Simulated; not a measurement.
# AlAs (F-43m): modes against uniaxial strain along [001]

Aim: how do the optical modes of AlAs (F-43m) shift and split under this strain?

Calculated with an electronic-structure code; DFT PBE, scalar-relativistic, plane waves, PAW; PAW set soft_1.

**1. Set-up**

The structure is cubic, space group F-43m (No. 216). Conventional cell: a = 5.661 Å, b = 5.661 Å, c = 5.661 Å, α = 90.00°, β = 90.00°, γ = 90.00°. Nearest to Al lie 4 As at 2.45 Å. Nearest to As lie 4 Al at 2.45 Å. Farther neighbours are not listed.

As a file:

```cif
data_structure
_symmetry_space_group_name_H-M 'F-43m'
_symmetry_Int_Tables_number 216
_cell_length_a 5.6608
_cell_length_b 5.6608
_cell_length_c 5.6608
_cell_angle_alpha 90.000
_cell_angle_beta 90.000
_cell_angle_gamma 90.000
_cell_volume 181.40
loop_
_atom_site_label
_atom_site_type_symbol
_atom_site_symmetry_multiplicity
_atom_site_Wyckoff_symbol
_atom_site_fract_x
_atom_site_fract_y
_atom_site_fract_z
_atom_site_occupancy
Al1 Al 4 a 0.00000 0.00000 0.00000 1
As1 As 4 c 0.25000 0.25000 0.25000 1
```

**2. Relaxation**

Harmonic phonons are second derivatives at a point where the forces vanish, and they are wanted at zero stress, so atoms and cell are relaxed first.

The input, input.yaml:

```yaml
crystal:
  lattice:
    - [0.0, 2.8304, 2.8304]
    - [2.8304, 0.0, 2.8304]
    - [2.8304, 2.8304, 0.0]
  atoms:
    - { symbol: Al, position: [0.0, 0.0, 0.0] }
    - { symbol: As, position: [0.75, 0.75, 0.75] }
kpoints:
  mp_grid: { grid: [8, 8, 8] }
hamiltonian:
  xc: pbe
  pseudopotentials: { kind: paw, paw: { folder: soft_1 } }
scf:
  occupations: { method: gaussian, width: 0.02 }
output:
  forces: true
  stress: true
  eigenvalues: true
relax:
  adjacent_minimum: "off"
  f_tol: 0.005
  max_steps: 80
  cell: { stress_tol: 0.05 }
```

Launch:

```bash
$ dft run input.yaml --threads 4 --pin off --max-ram 10240MiB --backend cpu --events-out ev --progress --plain --runs-dir out
```

Numbers of over 12 decimals in the logs are rounded to 6 here.

What it wrote:

```text
Engine: dft, aarch64-unknown-linux-gnu
Pseudopotentials: kind: paw
Pseudopotential: Al, paw, valence charge 3, recommended cutoff 420 eV (normal), soft_1/Al.paw
Pseudopotential: As, paw, valence charge 15, recommended cutoff 420 eV (normal), soft_1/As.paw
Functional definition: PBE
  parameter kappa = 0.804
  parameter beta = 0.066725
  exchange = pbe_x(kappa = kappa, mu = beta*pi^2/3)
  correlation = pbe_c(beta = beta)
Crystal: 2 atoms, lattice volume = 45.350 Å³
Basis set: ecut = 420 eV, 893 PW (Γ), exchange–correlation on 54×54×54 points (8 copies of the dense FFT grid, shifted against one another)
Bands: 13, of which v1, the nominal top of the filled ones, is band 9 counted from 1 (8 counted from 0)
Symmetry: 24 space group operations
Space group: F-43m (ITA 216), of the structure as read, at distance tolerance 3.6e-5 Å
k-points: 29 of 512 (time reversal used)
Non-local potential: Al, projectors of the file, l = 0: 2, l = 1: 2, l = 2: 1
Non-local potential: As, projectors of the file, l = 0: 2, l = 1: 2, l = 2: 3, l = 3: 1
PAW form: soft (Blöchl's): semilocal exchange-correlation on the pseudo side does not see the compensation charge
PAW one-centre angular grid: Al, 110 points (default); XC on 64 Gauss nodes
PAW one-centre angular grid: As, 590 points (default); XC on 64 Gauss nodes
Initial density: superposition of atomic densities (chi_scale 0.1, normalization cell, long waves kept (reshape's long-wave potential 0.00 eV rms))
Initial wavefunctions: pseudopotential atomic-orbital guess
Functional: x = pbe(κ = 0.804, μ = 0.219515), c = pbe(β = 0.066725)
SCF iter   1: F=—  HF=-5394.738743 eV  |F-HF|=—  |Δ(HF+E_count)|=         —  Δρ=3.65e-2  dr2=6.77e-1  ethr=3.10e-3  ⟨swp⟩=5.9  Hψ=2308  notcnv=0
preconditioner: auto → none  [insulator: Δε(μ)=1.808 eV  Ē_g=10.102 eV  σ=0.020 eV  W_gap=1.00  n_scr=14 (ndim 8)  ℏωp=15.6 eV  f_vac=0.000  D(μ)=0.00/eV (n_scr^D=0)  ε∞_Penn≈3.4]
SCF iter   2: F=—  HF=-5394.621606 eV  |F-HF|=—  |Δ(HF+E_count)|=   1.17e-1  Δρ=1.68e-2  dr2=9.46e-2  ethr=3.10e-3  ⟨swp⟩=2.1  Hψ=734  notcnv=0
SCF iter   3: F=—  HF=-5394.612699 eV  |F-HF|=—  |Δ(HF+E_count)|=   8.91e-3  Δρ=4.25e-3  dr2=9.41e-3  ethr=5.26e-4  ⟨swp⟩=3.0  Hψ=754  notcnv=0
SCF iter   4: F=—  HF=-5394.609955 eV  |F-HF|=—  |Δ(HF+E_count)|=   2.74e-3  Δρ=8.24e-4  dr2=1.61e-4  ethr=5.23e-5  ⟨swp⟩=2.1  Hψ=757  notcnv=0
SCF iter   5: F=—  HF=-5394.610002 eV  |F-HF|=—  |Δ(HF+E_count)|=   4.76e-5  Δρ=2.01e-4  dr2=7.18e-6  ethr=8.94e-7  ⟨swp⟩=2.6  Hψ=490  notcnv=0
SCF iter   6: F=—  HF=-5394.610025 eV  |F-HF|=—  |Δ(HF+E_count)|=   2.31e-5  Δρ=2.37e-5  dr2=1.27e-7  ethr=3.99e-8  ⟨swp⟩=2.2  Hψ=472  notcnv=0
SCF iter   7: F=-5394.610025 eV  HF=-5394.610025 eV  |F-HF|=1.89e-10  |Δ(HF+E_count)|=   1.87e-7  Δρ=1.76e-6  dr2=1.63e-9  ethr=5.56e-10  ⟨swp⟩=5.1  Hψ=1791  notcnv=0
SCF 1 converged in 7 iterations: F = -5394.610025 eV  dr2 = 1.63e-9
  greatest PAW one-centre occupation: 0.999 electrons in one spin orbital (limit 2), on the As atom at site 1 (counted from 0), in its partial waves of l = 2
relax step   1: F+E_penalty+E_count = -5394.61002543 eV  Δ(F+E_penalty+E_count) = +0.000e0 eV  max|allowed force component| = 9.469e-17 eV/Å  Δτ_max = 0.0000 Å  P = +2.573 GPa  Ω = 45.350 Å³  (7 SCF iters, dr2 threshold 1.00e-7 eV, accepted)
Crystal: 2 atoms, lattice volume = 46.750 Å³
Basis set: ecut = 420 eV, 941 PW (Γ), exchange–correlation on 54×54×54 points (8 copies of the dense FFT grid, shifted against one another)
Initial density: handed on by an earlier stage of this run
Initial wavefunctions: those handed on with the density
iter 1 solved again at ethr=6.61e-6 eV; its pass at ethr=3.10e-3 eV (dr2=1.19e-3 eV) is discarded
SCF iter   1: F=—  HF=-5394.622534 eV  |F-HF|=—  |Δ(HF+E_count)|=         —  Δρ=1.29e-3  dr2=1.18e-3  ethr=6.61e-6  ⟨swp⟩=1.2  Hψ=2710  notcnv=0
preconditioner: auto → none  [insulator: Δε(μ)=1.487 eV  Ē_g=9.755 eV  σ=0.020 eV  W_gap=1.00  n_scr=14 (ndim 8)  ℏωp=15.4 eV  f_vac=0.010  D(μ)=0.00/eV (n_scr^D=0)  ε∞_Penn≈3.5]
SCF iter   2: F=—  HF=-5394.622310 eV  |F-HF|=—  |Δ(HF+E_count)|=   2.25e-4  Δρ=5.63e-4  dr2=1.68e-4  ethr=6.56e-6  ⟨swp⟩=2.2  Hψ=488  notcnv=0
SCF iter   3: F=—  HF=-5394.622317 eV  |F-HF|=—  |Δ(HF+E_count)|=   7.70e-6  Δρ=1.36e-4  dr2=1.64e-5  ethr=9.33e-7  ⟨swp⟩=2.8  Hψ=648  notcnv=0
SCF iter   4: F=—  HF=-5394.622313 eV  |F-HF|=—  |Δ(HF+E_count)|=   4.66e-6  Δρ=4.04e-5  dr2=4.95e-7  ethr=9.10e-8  ⟨swp⟩=2.0  Hψ=638  notcnv=0
SCF iter   5: F=-5394.622313 eV  HF=-5394.622313 eV  |F-HF|=1.35e-8  |Δ(HF+E_count)|=   5.55e-7  Δρ=5.97e-6  dr2=1.15e-8  ethr=1.11e-9  ⟨swp⟩=5.5  Hψ=1752  notcnv=0
SCF 2 converged in 5 iterations: F = -5394.622313 eV  dr2 = 1.15e-8
relax step   2: F+E_penalty+E_count = -5394.62231323 eV  Δ(F+E_penalty+E_count) = -1.229e-2 eV  max|allowed force component| = 2.364e-17 eV/Å  Δτ_max = 0.0000 Å  P = +0.337 GPa  Ω = 46.750 Å³  energy of the carried Pulay correction = -1.723e-4 eV  (5 SCF iters, dr2 threshold 2.00e-7 eV, accepted)
Crystal: 2 atoms, lattice volume = 46.968 Å³
iter 1 solved again at ethr=1.62e-7 eV; its pass at ethr=3.10e-3 eV (dr2=2.92e-5 eV) is discarded
SCF iter   1: F=—  HF=-5394.622521 eV  |F-HF|=—  |Δ(HF+E_count)|=         —  Δρ=1.93e-4  dr2=2.71e-5  ethr=1.62e-7  ⟨swp⟩=2.0  Hψ=2612  notcnv=0
preconditioner: auto → none  [insulator: Δε(μ)=1.502 eV  Ē_g=9.735 eV  σ=0.020 eV  W_gap=1.00  n_scr=14 (ndim 8)  ℏωp=15.3 eV  f_vac=0.007  D(μ)=0.00/eV (n_scr^D=0)  ε∞_Penn≈3.5]
SCF iter   2: F=—  HF=-5394.622529 eV  |F-HF|=—  |Δ(HF+E_count)|=   7.31e-6  Δρ=8.55e-5  dr2=3.92e-6  ethr=1.51e-7  ⟨swp⟩=2.4  Hψ=485  notcnv=0
SCF iter   3: F=—  HF=-5394.622529 eV  |F-HF|=—  |Δ(HF+E_count)|=  9.99e-10  Δρ=2.15e-5  dr2=4.13e-7  ethr=2.18e-8  ⟨swp⟩=3.0  Hψ=651  notcnv=0
SCF iter   4: F=-5394.622529 eV  HF=-5394.622529 eV  |F-HF|=1.13e-8  |Δ(HF+E_count)|=   9.33e-8  Δρ=6.25e-6  dr2=1.21e-8  ethr=1.11e-9  ⟨swp⟩=5.4  Hψ=1854  notcnv=0
SCF 3 converged in 4 iterations: F = -5394.622529 eV  dr2 = 1.21e-8
relax step   3: F+E_penalty+E_count = -5394.62252859 eV  Δ(F+E_penalty+E_count) = -2.154e-4 eV  max|allowed force component| = 1.702e-17 eV/Å  Δτ_max = 0.0000 Å  P = +0.019 GPa  Ω = 46.968 Å³  energy of the carried Pulay correction = -1.987e-4 eV  (4 SCF iters, dr2 threshold 2.00e-7 eV, accepted)
Basis set: ecut = 420 eV, 941 PW (Γ), exchange–correlation on 60×60×60 points (8 copies of the dense FFT grid, shifted against one another)
Initial wavefunctions: pseudopotential atomic-orbital guess (no wavefunctions were taken with the density)
iter 1 solved again at ethr=1.58e-7 eV; its pass at ethr=3.10e-3 eV (dr2=2.84e-5 eV) is discarded
SCF iter   1: F=—  HF=-5394.622765 eV  |F-HF|=—  |Δ(HF+E_count)|=         —  Δρ=2.95e-5  dr2=5.69e-8  ethr=1.58e-7  ⟨swp⟩=3.0  Hψ=3280  notcnv=0
preconditioner: auto → none  [insulator: Δε(μ)=1.504 eV  Ē_g=9.736 eV  σ=0.020 eV  W_gap=1.00  n_scr=14 (ndim 8)  ℏωp=15.3 eV  f_vac=0.006  D(μ)=0.00/eV (n_scr^D=0)  ε∞_Penn≈3.5]
SCF iter   2: F=—  HF=-5394.622758 eV  |F-HF|=—  |Δ(HF+E_count)|=   6.89e-6  Δρ=1.53e-5  dr2=1.71e-8  ethr=3.16e-10  ⟨swp⟩=2.0  Hψ=638  notcnv=0
SCF iter   3: F=—  HF=-5394.622759 eV  |F-HF|=—  |Δ(HF+E_count)|=   1.18e-6  Δρ=3.01e-6  dr2=7.97e-10  ethr=9.48e-11  ⟨swp⟩=2.0  Hψ=493  notcnv=0
SCF iter   4: F=—  HF=-5394.622759 eV  |F-HF|=—  |Δ(HF+E_count)|=   4.64e-8  Δρ=4.57e-7  dr2=6.76e-11  ethr=4.43e-12  ⟨swp⟩=2.0  Hψ=638  notcnv=0
SCF iter   5: F=-5394.622759 eV  HF=-5394.622759 eV  |F-HF|=1.82e-11  |Δ(HF+E_count)|=  5.15e-10  Δρ=1.12e-7  dr2=4.45e-12  ethr=1.00e-12  ⟨swp⟩=5.9  Hψ=1495  notcnv=0
SCF 4 converged in 5 iterations: F = -5394.622759 eV  dr2 = 4.45e-12
relax step   4: F+E_penalty+E_count = -5394.62275946 eV  Δ(F+E_penalty+E_count) = -2.309e-4 eV  max|allowed force component| = 1.944e-17 eV/Å  Δτ_max = 0.0000 Å  P = +0.026 GPa  Ω = 46.968 Å³  stress off target by 2.63e-2 GPa  SCF on the basis re-selected at this cell (its energy is not comparable with the rows above)  (5 SCF iters)
basis re-selected at this cell: Δ(F+E_penalty+E_count) = -2.309e-4 eV, ΔP = +0.008 GPa vs the last step (what re-selecting the basis moved, of the pressure what is left beyond the Pulay correction that the steps carried, after the strain that the cell walked since its last selection, with what the two solves' SCF thresholds leave and, on support functions, any second-order correction that the steps lacked; it is no measure of the basis error at this ecutwfc). The dense FFT grid was sized anew with the basis: this SCF ran on 30×30×30 points, the steps before it on 27×27×27, so part of this shift can come from that change (see relax.cell in the input reference). [rest of the remark cut]
SCF converged after 5 iterations
Free energy (F): -5394.622759 eV
Harris-Foulkes:  -5394.622759 eV  (|F-HF|=1.82e-11)
Internal energy: -5394.622759 eV  (E = F + TS)
E sigma→0 (E₀):  -5394.622759 eV
Fermi energy:    6.492907 eV
--- Per-component energies (eV) ---
  E_band       = -277.010729
  E_kinetic    = 119.970520
  E_local      = -2407.033423  (includes V_loc(G=0)·N_el)
  E_nonlocal   = -383.268800
  E_hartree    = 1305.981454
  E_xc         = -107.892819
  E_vxc        = -102.655823  (∫ρ·V_xc dr)
  E_paw        = -2482.970342  (= ΣΔE_a)
  E_vpaw       = -115.986200  (= ΣTr[D̂ρ^β])
  E_aug_tail   = -0.000006  (compensation charges beyond the density's cutoff)
  E_ewald      = -1439.409344
  E_smearing   = -0.000000  (= −TS)
  E_closure    = 0.000000  (closes the sum)
  Σ components = -5394.622759   (vs F -5394.622759, Δ=0.00e0)
--- Forces (eV/Å), atoms counted from 1 ---
  atom   1  Al    -0.00000000     0.00000000     0.00000000
  atom   2  As     0.00000000    -0.00000000     0.00000000
  max |Σ_I F_I| component: 3.98e-17 eV/Å
--- Stress (GPa, compression-positive) ---
        0.026310      -0.000000      -0.000000
       -0.000000       0.026310       0.000000
       -0.000000       0.000000       0.026310
  P = ⅓ Tr σ = 0.0263 GPa (0.263 kbar)
--- Band table (eV; the first three rows and the last of 29) ---
  k-point 0: bands = [... 5 lower, -5.9283, 5.7412, 5.7412, 5.7412, 7.5226, 9.9837, 9.9837, 9.9837]
  k-point 1: bands = [... 5 lower, -5.7827, 4.3193, 5.5866, 5.5866, 8.3256, 10.2558, 10.2558, 10.3358]
  k-point 2: bands = [... 5 lower, -5.3803, 2.4234, 5.2801, 5.2801, 8.2163, 10.5989, 10.5989, 11.9915]
  k-point 28: bands = [... 5 lower, -4.0507, 0.7578, 2.7043, 3.0433, 10.0573, 11.2086, 11.3266, 11.7675]
--- Relaxed structure (3 steps of the walk, 3 accepted, 1 SCFs on fresh bases) ---
  F+E_penalty+E_count = -5394.62275946 eV   max|allowed force component| = 1.944e-17 eV/Å   (the final SCF, on the basis selected at the relaxed cell)
  cell:  # Å, volume = 46.9683 Å³
    - [0, 2.863684, 2.863684]
    - [2.863684, 0, 2.863684]
    - [2.863684, 2.863684, 0]
  atoms:
    - { symbol: Al, position: [0, 0, 0] }
    - { symbol: As, position: [0.750000, 0.750000, 0.750000] }
```

Run time: 2.2 s. Hardware: 4 threads of Arm Neoverse V2, shared host; peak memory 0.34 GiB.

Step by step:

| step | energy less that of the first step (eV) | largest force component (eV/Å) | pressure (GPa) | volume (Å³) |
| --- | --- | --- | --- | --- |
| 1 | 0.0000 | 0.0000 | 2.57 | 45.35 |
| 2 | -0.0123 | 0.0000 | 0.34 | 46.75 |
| 3 | -0.0125 | 0.0000 | 0.02 | 46.97 |
| 4* | -0.0127 | 0.0000 | 0.03 | 46.97 |

Relaxation steps marked * repeat the geometry before them on a plane-wave basis chosen anew for their cell, so energy and pressure can jump there.

Forces are held to the 24 operations that the run works with; a distortion that breaks them can't arise in this run.

| conventional cell, symmetrised | before | after | change |
| --- | --- | --- | --- |
| a (Å) | 5.661 | 5.727 | +1.2 % |
| b (Å) | 5.661 | 5.727 | +1.2 % |
| c (Å) | 5.661 | 5.727 | +1.2 % |
| volume (Å³/atom) | 22.67 | 23.48 | +3.6 % |

The relaxed structure:

```xyz
2
Lattice="0.0000 2.8637 2.8637 2.8637 0.0000 2.8637 2.8637 2.8637 0.0000" Properties=species:S:1:pos:R:3 pbc="T T T"
Al    0.0000    0.0000    0.0000
As    4.2955    4.2955    4.2955
```

Numbers from this step:

```
pressure          : 0.02631 GPa
gap on the k-mesh : 1.503 eV
volume per atom   : 23.48 Å³
```

In this step the volume went from 22.67 to 23.48 Å³/atom.

**3. Tight relaxation**

A first tight relaxation and response on 8×8×8 k points, not shown, drew a warning on the mesh, so the tight relaxation is repeated on 12×12×12 points.

input.yaml, the sections that differ from step 2:

```yaml
crystal:
  lattice:
    - [0.0, 2.8640192811, 2.8640192811]
    - [2.8640192811, 0.0, 2.8640192811]
    - [2.8640192811, 2.8640192811, 0.0]
  atoms:
    - { symbol: Al, position: [0.0, 0.0, 0.0] }
    - { symbol: As, position: [0.75, 0.75, 0.75] }
kpoints:
  mp_grid: { grid: [12, 12, 12] }
scf:
  occupations: { method: fixed }
relax:
  adjacent_minimum: "off"
  f_tol: 0.001
  max_steps: 60
  cell: { stress_tol: 0.01 }
# hamiltonian, output: as in step 2
```

What it wrote:

```text
[...]
Crystal: 2 atoms, lattice volume = 46.985 Å³
Basis set: ecut = 420 eV, 941 PW (Γ), exchange–correlation on 60×60×60 points (8 copies of the dense FFT grid, shifted against one another)
Bands: 13, of which v1, the nominal top of the filled ones, is band 9 counted from 1 (8 counted from 0)
Symmetry: 24 space group operations
[...]
k-points: 72 of 1728 (time reversal used)
[...]
k-point 71: bands = [... 5 lower, -4.0550, 0.7545, 2.7011, 3.0400, 10.0528, 11.2024, 11.3213, 11.7629]
--- Relaxed structure (1 steps of the walk, 1 accepted, 1 SCFs on fresh bases) ---
[...]
cell:  # Å, volume = 46.9848 Å³
    - [0.0, 2.8640192811, 2.8640192811]
    - [2.8640192811, 0.0, 2.8640192811]
    - [2.8640192811, 2.8640192811, 0.0]
  atoms:
    - { symbol: Al, position: [0.0, 0.0, 0.0] }
    - { symbol: As, position: [0.750000, 0.750000, 0.750000] }
[key lines of the parts left out:]
SCF converged after 6 iterations
Free energy (F): -5394.624367 eV
Fermi energy:    5.736434 eV
P = ⅓ Tr σ = 0.0062 GPa (0.062 kbar)
```

The job ended after 2.5 s (4 threads; peak memory 0.38 GiB).

Little changed from the start: no atom moved by 0.005 Å and no cell edge by 0.1 %.

Numbers from this step:

| Property | Result |
| --- | --- |
| pressure | 0.006168 GPa |
| gap on the k-mesh | 1.505 eV |
| volume per atom | 23.49 Å³ |

The forces vanish by symmetry and the pressure is 0.006 GPa, within the tolerances set. The cell now holds 23.49 Å³/atom.

[end of part 1 of 3]

[Logs are printed without paths, hosts, clocks, repeated set-up lines and the standing remarks that a program may print on its own settings, such as how far it seeks lower states.]

[Hosts, paths, dates, database ids (printed as entryN), source tags and the programs' standing remarks are cut or masked in the printed files.]
